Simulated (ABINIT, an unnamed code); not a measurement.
# Aluminum (Fm-3m): phonons and their coupling to the electrons, part 5 of 5

Aim: phonons of metallic Aluminum (Fm-3m) and how strongly they couple to the electrons.

ABINIT 10.8.3; DFT PBE, scalar-relativistic, plane waves, PseudoDojo norm-conserving pseudopotentials.

So far, electron-phonon coupling constant: step 9 (coupling on the Fermi surface) 0.396; step 10 (integration Gaussian, broadening 0.005 Ha) 0.391; step 11 (integration Gaussian, broadening 0.01 Ha) 0.405. Also logarithmic mean frequency weighted by the coupling (K): step 9 327; step 10 321; step 11 322.

## 14. The same in the unnamed code

A second program on the same cell, potentials, cutoff and meshes tests the implementation of the phonon response, not its convergence. Its couplings are summed in its own way.

This step: DFT PBE, scalar-relativistic, plane waves, PseudoDojo norm-conserving pseudopotentials (unnamed code).

File input.yaml:

```yaml
crystal:
  lattice:
    - [0.0, 2.0177139128, 2.0177139128]
    - [2.0177139128, 0.0, 2.0177139128]
    - [2.0177139128, 2.0177139128, 0.0]
  atoms:
    - { symbol: Al, position: [0.0, 0.0, 0.0] }
kpoints:
  mp_grid: { grid: [16, 16, 16] }
hamiltonian:
  xc: pbe
  pseudopotentials: { kind: nc, accuracy: standard }
scf:
  occupations: { method: gaussian, width: 0.27211 }
output:
  eigenvalues: true
basis:
  ecutwfc: 435.382
phonons:
  method: dfpt
  qmesh: [4, 4, 4]
  temperatures: { t_max: 1000, t_step: 50 }
  qpath:
    path:
      - [[0.0, 0.0, 0.0], [0.5, 0.0, 0.5], [0.625, 0.25, 0.625]]
      - [[0.375, 0.375, 0.75], [0.0, 0.0, 0.0], [0.5, 0.5, 0.5], [0.5, 0.25, 0.75], [0.5, 0.0, 0.5]]
    npoints: 10
  electrical_resistivity: { temperatures: [77, 300], mesh: [32, 32, 32] }
```

Run with:

```sh
$ dft run input.yaml --threads 4 --pin off --max-ram 8192MiB --backend cpu --events-out ev --progress --plain --runs-dir out
```

Numbers of over 12 decimals in the logs are rounded to 6 here.

Log:

```text
Warning: basis.ecutwfc = 435.382 eV is below the records' recommended 544.227725 eV, and the density's cutoff is lower with it unless basis.ecutrho_ratio is high enough to keep the records' density cutoff: compare with a run at a higher cutoff
Engine: dft, x86_64-unknown-linux-gnu
Pseudopotentials: kind: nc
Pseudopotential: Al, nc, valence charge 3, recommended cutoff 544.227725 eV (normal), Al.nc.paw (PseudoDojo's, or run here from an input of PseudoDojo's; its table is named by hamiltonian.pseudopotentials.accuracy)
Functional definition: PBE
  parameter kappa = 0.804
  parameter beta = 0.066725
  exchange = pbe_x(kappa = kappa, mu = beta*pi^2/3)
  correlation = pbe_c(beta = beta)
Crystal: 1 atoms, lattice volume = 16.429 Å³
Basis set: ecut = 435.382 eV, 331 PW (Γ), exchange–correlation on 40×40×40 points (8 copies of the dense FFT grid, shifted against one another)
Bands: 6, of which v1, the nominal top of the filled ones, is band 2 counted from 1 (1 counted from 0)
Symmetry: 48 space group operations
k-points: 145 of 4096
Non-local potential: Al, projectors of the file, l = 0: 2, l = 1: 2, l = 2: 2
Initial density: superposition of atomic densities (chi_scale 0.1, normalization cell)
Initial wavefunctions: pseudopotential atomic-orbital guess
Functional: x = pbe(κ = 0.804, μ = 0.219515), c = pbe(β = 0.066725)
SCF iter   1: F=—  HF=-63.094580 eV  |F-HF|=—  |Δ(HF+E_count)|=         —  Δρ=2.20e-2  dr2=7.87e-2  ethr=3.10e-3  ⟨swp⟩=4.6  Hψ=7225  notcnv=0
preconditioner: auto → none  [metal: Δε(μ)=0.114 eV  Ē_g=13.289 eV  σ=0.272 eV  W_gap=0.23  n_scr=0 (ndim 8)  ℏωp=15.9 eV  f_vac=0.000  D(μ)=0.34/eV (n_scr^D=0)]
SCF iter   2: F=—  HF=-63.078040 eV  |F-HF|=—  |Δ(HF+E_count)|=   1.65e-2  Δρ=1.05e-2  dr2=1.77e-2  ethr=2.62e-3  ⟨swp⟩=1.0  Hψ=2030  notcnv=0
SCF iter   3: F=—  HF=-63.073189 eV  |F-HF|=—  |Δ(HF+E_count)|=   4.85e-3  Δρ=1.97e-4  dr2=6.56e-6  ethr=5.91e-4  ⟨swp⟩=1.0  Hψ=814  notcnv=0
SCF iter   4: F=—  HF=-63.073204 eV  |F-HF|=—  |Δ(HF+E_count)|=   1.46e-5  Δρ=1.93e-5  dr2=1.61e-8  ethr=2.19e-7  ⟨swp⟩=2.2  Hψ=1071  notcnv=0
SCF iter   5: F=—  HF=-63.073204 eV  |F-HF|=—  |Δ(HF+E_count)|=   2.67e-7  Δρ=3.20e-6  dr2=7.20e-10  ethr=5.35e-10  ⟨swp⟩=2.1  Hψ=1043  notcnv=0
SCF iter   6: F=-63.073204 eV  HF=-63.073204 eV  |F-HF|=1.63e-12  |Δ(HF+E_count)|=  7.93e-10  Δρ=1.64e-7  dr2=4.26e-12  ethr=1.00e-12  ⟨swp⟩=5.8  Hψ=3843  notcnv=0
SCF 1 converged in 6 iterations: F = -63.073204 eV  dr2 = 4.26e-12
NSCF: frozen V_eff on 145 k-points
WARN: eigensolver did not converge in 2 slots of this pass, the one above among them; of largest residual over every band (k=10): 1 band(s) unlocked (lowest unlocked band 5, counted from 0; max residual 2.74e-5 eV among the unlocked bands, 2.74e-5 eV over every band); of lowest unlocked band (k=10): band 5
NSCF: frozen V_eff on 349 k-points
DFPT response loops at q = (0, 0, 0) (fractional): preconditioner auto → Kerker (q_TF=auto, 2.055 Å⁻¹) (partly filled bands, converged f_vac=0.000); β = 1.00, the filter's whole step (`scf.mixing.beta` (0.50) is not read by the response loops under this deck's `scf.mixing.preconditioner`; to damp them name `kerker` or `kerker_dos`, under which they read `scf.mixing.beta`, and type it under 1.00, their step now; both keys bind the ground state too); Broyden in place of MSR1
NSCF: frozen V_eff on 4352 k-points
DFPT response loops at q = (0, 0, 0.25) (fractional): mixed as the last ones told, above
NSCF: frozen V_eff on 2196 k-points
DFPT response loops at q = (0, 0, -0.5) (fractional): mixed as the last ones told, above
NSCF: frozen V_eff on 2320 k-points
DFPT response loops at q = (0, 0.25, 0.25) (fractional): mixed as the last ones told, above
NSCF: frozen V_eff on 8192 k-points
DFPT response loops at q = (0, 0.25, -0.5) (fractional): mixed as the last ones told, above
NSCF: frozen V_eff on 4352 k-points
DFPT response loops at q = (0, 0.25, -0.25) (fractional): mixed as the last ones told, above
NSCF: frozen V_eff on 1242 k-points
DFPT response loops at q = (0, -0.5, -0.5) (fractional): mixed as the last ones told, above
NSCF: frozen V_eff on 2320 k-points
DFPT response loops at q = (0.25, -0.5, -0.25) (fractional): mixed as the last ones told, above
SCF iter   1: F=—  HF=-63.094580 eV  |F-HF|=—  |Δ(HF+E_count)|=         —  Δρ=2.20e-2  dr2=7.87e-2  ethr=3.10e-3  ⟨swp⟩=4.6  Hψ=7225  notcnv=0
SCF iter   2: F=—  HF=-63.078040 eV  |F-HF|=—  |Δ(HF+E_count)|=   1.65e-2  Δρ=1.05e-2  dr2=1.77e-2  ethr=2.62e-3  ⟨swp⟩=1.0  Hψ=2030  notcnv=0
SCF iter   3: F=—  HF=-63.073189 eV  |F-HF|=—  |Δ(HF+E_count)|=   4.85e-3  Δρ=1.97e-4  dr2=6.56e-6  ethr=5.91e-4  ⟨swp⟩=1.0  Hψ=814  notcnv=0
SCF iter   4: F=—  HF=-63.073204 eV  |F-HF|=—  |Δ(HF+E_count)|=   1.46e-5  Δρ=1.93e-5  dr2=1.61e-8  ethr=2.19e-7  ⟨swp⟩=2.2  Hψ=1071  notcnv=0
SCF iter   5: F=—  HF=-63.073204 eV  |F-HF|=—  |Δ(HF+E_count)|=   2.67e-7  Δρ=3.20e-6  dr2=7.20e-10  ethr=5.35e-10  ⟨swp⟩=2.1  Hψ=1043  notcnv=0
SCF iter   6: F=-63.073204 eV  HF=-63.073204 eV  |F-HF|=1.62e-12  |Δ(HF+E_count)|=  7.93e-10  Δρ=1.64e-7  dr2=4.26e-12  ethr=1.00e-12  ⟨swp⟩=1.9  Hψ=2271  notcnv=0
SCF 2 converged in 6 iterations: F = -63.073204 eV  dr2 = 4.26e-12
NSCF: frozen V_eff on 145 k-points
NSCF: frozen V_eff on 897 k-points
SCF converged after 6 iterations
Free energy (F): -63.073204 eV
Harris-Foulkes:  -63.073204 eV  (|F-HF|=1.63e-12)
Internal energy: -63.060622 eV  (E = F + TS)
E sigma→0 (E₀):  -63.066913 eV
Entropy (-TS):   -0.012582 eV (-12.582 meV/atom)
Fermi energy:    8.009032 eV
--- Per-component energies (eV) ---
  E_band       = 10.609951
  E_kinetic    = 23.296616
  E_local      = 6.419583  (includes V_loc(G=0)·N_el)
  E_nonlocal   = 10.250756
  E_hartree    = 0.100057
  E_xc         = -29.506755
  E_vxc        = -29.557118  (∫ρ·V_xc dr)
  E_ewald      = -73.620880
  E_smearing   = -0.012582  (= −TS)
  E_closure    = -0.000000  (closes the sum)
  Σ components = -63.073204   (vs F -63.073204, Δ=0.00e0)
--- Band table (eV; the first three rows and the last of 145) ---
  k-point 0: bands = ["-3.1938", "20.6198", "20.6198", "20.6198", "22.1583", "22.1583"]
  k-point 1: bands = ["-3.0873", "18.8392", "20.2533", "20.2533", "22.6900", "22.6900"]
  k-point 2: bands = ["-2.7684", "16.3186", "19.6863", "19.6863", "22.7419", "23.6907"]
  k-point 144: bands = ["7.1236", "7.1236", "8.1386", "9.1098", "23.8408", "23.8408"]
--- Phonons (Γ-DFPT): 1 representative perturbation + reference (Σ response iterations 4) ---
  ASR residual: 1.086e-4 → 0.000e0 eV/Å²; symmetrization residual: 2.711e-20 eV/Å²
  ASR residual per site (eV/Å²): 1.09e-4
  Γ frequencies (cm⁻¹): 0.00 0.00 0.00
--- Phonons (arbitrary-q DFPT): 8 irreducible q on the 4×4×4 mesh ---
  q = [0.0000, 0.0000, 0.0000] (star 1, of the zone-centre solve; hermiticity 1.59e-27, symmetrization 6.24e-16): -0.00 0.00 0.00
  q = [0.0000, 0.0000, 0.2500] (star 8, 1 solved perturbation on 2176 of 4096 k-point pairs; hermiticity 9.75e-13, symmetrization 4.93e-13, the responses' own estimated error 1.3e-7 eV/Å²): 111.08 111.08 229.94
  q = [0.0000, 0.0000, -0.5000] (star 4, 1 solved perturbation on 1098 of 4096 k-point pairs; hermiticity 1.20e-13, symmetrization 5.98e-14, the responses' own estimated error 1.6e-7 eV/Å²): 139.52 139.52 322.92
  q = [0.0000, 0.2500, 0.2500] (star 6, 2 solved perturbations in 1808 linear systems a pass and spin channel, the states on 1160 of 4096 k-point pairs; hermiticity 1.82e-13, symmetrization 9.63e-14, the responses' own estimated error 1.7e-7 eV/Å²): 138.70 138.70 240.77
  q = [0.0000, 0.2500, -0.5000] (star 24, 2 solved perturbations in 6272 linear systems a pass and spin channel, the states on 4096 of 4096 k-point pairs; hermiticity 2.00e-10, symmetrization 5.35e-11, the responses' own estimated error 1.9e-7 eV/Å²): 172.74 221.14 293.81
  q = [0.0000, 0.2500, -0.2500] (star 12, 2 solved perturbations in 3336 linear systems a pass and spin channel, the states on 2176 of 4096 k-point pairs; hermiticity 1.36e-12, symmetrization 8.98e-13, the responses' own estimated error 1.7e-7 eV/Å²): 154.76 216.24 275.61
  q = [0.0000, -0.5000, -0.5000] (star 3, 2 solved perturbations in 970 linear systems a pass and spin channel, the states on 621 of 4096 k-point pairs; hermiticity 2.05e-11, symmetrization 1.03e-11, the responses' own estimated error 2.0e-7 eV/Å²): 197.04 197.04 322.07
  q = [0.2500, -0.5000, -0.2500] (star 6, 2 solved perturbations in 1749 linear systems a pass and spin channel, the states on 1160 of 4096 k-point pairs; hermiticity 1.35e-11, symmetrization 6.75e-12, the responses' own estimated error 2.0e-7 eV/Å²): 217.50 269.48 269.48
  sum rule: each row above includes the acoustic sum rule's correction from the zone centre's row sums; it moved no ω² by more than (1.05 cm⁻¹)²
  mesh force constants: q→R imaginary residual 0.00e0; ASR residual 1.086e-4 → 0.000e0 eV/Å²; symmetrization residual 5.329e-15 eV/Å²
  interpolated dispersion: 62 rows × 3 modes
  density of states and harmonic sums: on the 28×28×28 q-mesh, interpolated from the force constants of a 4×4×4 supercell (no non-analytic term)
  largest difference from the sums on the solved wave vectors: F 9.44e-3 eV, S 1.35e-5 and C_V 4.03e-6 eV/K
  zero-point energy: 0.039008 eV/cell   skipped modes (ω ≤ 0): 3   left out of the sums: 4.56e-5 of the cell's modes: C_V's classical limit lies that fraction below 3 k_B per atom; for a crystal, a wire or a layer, F and S can be off by more, and a phonons.interpolated_qmesh denser along its periods is the remedy for the sampling
--- Electrical resistivity: potentials and phonons of a 4×4×4 supercell ---
  scattering by harmonic phonons alone, with no dipole-dipole term; scattering by other electrons, impurities, surfaces and spin disorder is left out, and so is spin–orbit coupling
  the resistivity is that of a variational response, whose dependence on the energy is improved iteratively
  at the Fermi level of each mesh (of a tensor a third of its trace):
           mesh   spin    states/(eV spin)  plasma energy (eV)         λ      λ_tr    ħω_log (meV)
       32×32×32                     0.2007             12.4177    0.4281    0.3475          24.335
       16×16×16                     0.1896             12.3679    0.4102    0.3287          24.935
          8×8×8                     0.1928             12.2481    0.4105    0.3336          25.617
  resistivity on the deck's mesh, µΩ·cm:
     T (K)       trace/3  mesh converged            xx            yy            zz    lowest order   relaxation time
     77.00     2.0781e-1              no     2.0781e-1     2.0781e-1     2.0781e-1       2.6653e-1         2.2047e-1
    300.00      2.4572e0              no      2.4572e0      2.4572e0      2.4572e0        2.4982e0          2.9752e0
  mean free path at 77 K (of a tensor a third of its trace): 315 nm by what each carries, 244 by the Fermi surface alone
  Hall coefficient in a weak field at 77 K (a third of the trace): -2.804e-11 m³/C (as a tensor it moves by 4.4 % between the two finest meshes); by each state's relaxation time: -3.428e-11 m³/C; by a constant relaxation time: -1.717e-11 m³/C
  mean free path at 300 K (of a tensor a third of its trace): 22.0 nm by what each carries, 20.7 by the Fermi surface alone
  Hall coefficient in a weak field at 300 K (a third of the trace): -3.014e-11 m³/C (as a tensor it moves by 0.9 % between the two finest meshes); by each state's relaxation time: -3.640e-11 m³/C; by a constant relaxation time: -1.695e-11 m³/C
  the resistivity times a path that all electrons share, by the Fermi surface of the deck's mesh alone (a third of the trace): 5.079e-16 Ω·m²
  not converged in the mesh (λ; λ_tr; the resistivity at 77 K by 5.59 %; the resistivity at 300 K by 4.61 %): between neighbouring meshes, the two finest first, λ moves by 4.18 % and 0.06 %, λ_tr by 5.42 % and 1.48 % and the resistivity by up to 5.59 % and 2.81 %; an estimate, no bound, puts it up to 4.1e-7 % above the Boltzmann equation's exact value after up to 4 iterations (at most 30 are made, fewer where the estimate is under 1.0e-6 % of each spin channel's own resistivity)
  vibrations of 64 cells: unjudged by the run; compare a larger repeat
  the changes of the potential over all sites missed a rigid shift's by 0.00 % (the site terms' by 0.00 %)
  at the force constants' own smearing the fine mesh and the k-points of their solves give squared frequencies that differ by 7.0 % of the larger at the most, at (0, 0.25, 0.25)
```

Wall time 2.1 min (4 threads of Intel Xeon at 2.70GHz, shared host); peak memory 2 GiB; 7.4 min of CPU time.

This step gave:

```
sum-rule residual before enforcement                : 1.09e-4 eV/Å²
mean frequency                                      : 209.8 cm⁻¹
Debye temperature (second moment)                   : 406 K
logarithmic mean frequency                          : 199.4 cm⁻¹
electron-phonon coupling constant                   : 0.4281
logarithmic mean frequency weighted by the coupling : 282.4 K
vibrational entropy at 300 K                        : 27.16 J/(mol atoms K)
```

Alpha^2 F against phonon energy; read off at these points:

```tsv
phonon energy (meV)	alpha^2 F
1.0	0
2.0	8.0e-4
3.0	0.00205
4.0	0.00386
5.0	0.00594
6.0	0.00841
7.0	0.0116
8.0	0.0152
9.0	0.0189
10.0	0.0229
11.0	0.0269
12.0	0.0305
13.0	0.0350
14.0	0.0402
15.0	0.0466
16.0	0.0561
17.0	0.0717
18.0	0.119
19.0	0.133
20.0	0.149
21.0	0.165
22.0	0.178
23.0	0.192
24.0	0.224
24.2	0.247
25.0	0.187
26.0	0.171
27.0	0.160
28.0	0.175
29.0	0.192
30.0	0.208
31.0	0.219
32.0	0.223
33.0	0.178
34.0	0.235
35.0	0.417
36.0	0.663
36.4	0.669
37.0	0.494
38.0	0.311
39.0	0.184
```

## 15. Side by side: ABINIT PseudoDojo and the unnamed code, PseudoDojo

Numbers from this step:

| Item | Value |
| --- | --- |
| root-mean-square difference | 0 cm⁻¹ |
| largest difference | 0 cm⁻¹ |
| root-mean-square difference on the path | 0 cm⁻¹ |
| largest difference on the path | 0 cm⁻¹ |

The two runs side by side. Further quantities:

```tsv
quantity	ABINIT PseudoDojo	unnamed code, PseudoDojo
λ	0.3964	0.428
ω_log (K)	326.7	282.4
```

The interpolated bands of the two lie on top of each other.

At the solved wavevectors the largest difference (acoustic modes at Γ apart) is 0.003 % of the highest mode; λ differs by 7.4 %.

## 16. Summary of results

| Property | Result |
| --- | --- |
| space group after relaxation | Fm-3m |
| volume per atom | 16.4 Å³ |
| q mesh | 4×4×4 |
| lowest mode on the q mesh (acoustic ones at the zone centre apart) | 111.1 cm⁻¹ |
| zero-point energy per atom | 39.0 meV |
| heat capacity at 300 K | 22.8 J/(mol atoms K) |
| vibrational entropy at 300 K | 27.1 J/(mol atoms K) |
| electron-phonon coupling constant | 0.396 |
| logarithmic mean frequency weighted by the coupling | 326.7 K |
| density of states at the Fermi level | 0.388 states/eV/cell |
| imaginary modes on the q mesh | none |
| largest difference from the unnamed code, PseudoDojo | 0 cm⁻¹ |

What this shows: The electron-phonon coupling of Aluminum (Fm-3m) is weak, λ = 0.40 with ω_log = 327 K, which gives an estimated Tc of 0.56 K at μ* = 0.13; the meshes were not tested. Aluminum (Fm-3m) is dynamically stable on the 4×4×4 mesh; its spectrum reaches 323 cm⁻¹. λ is 0.40 by tetrahedra on the dense mesh and 0.43 by the unnamed code's sums without a broadening; neither is converged in the meshes. ABINIT PseudoDojo and the unnamed code, PseudoDojo agree to 0.01 cm⁻¹ (0.003 % of the highest mode compared) on all solved modes but the acoustic ones at Γ. These are harmonic frequencies at zero temperature: anharmonic shifts and linewidths and thermal expansion are left out. In a metal the frequencies hang on the k mesh and the smearing, most of all near Kohn anomalies. The unnamed code warns that the cutoff lies 20 % under the one recommended for these files; agreement at one cutoff is not convergence.

[Host names and launcher messages were left out of these logs when they were recorded.]

[Logs are printed without paths, hosts, clocks, repeated set-up lines and the standing remarks that a program may print on its own settings, such as how far it seeks lower states.]

[Hosts, paths, dates, database ids (printed as entryN), source tags and the programs' standing remarks are cut or masked in the printed files.]
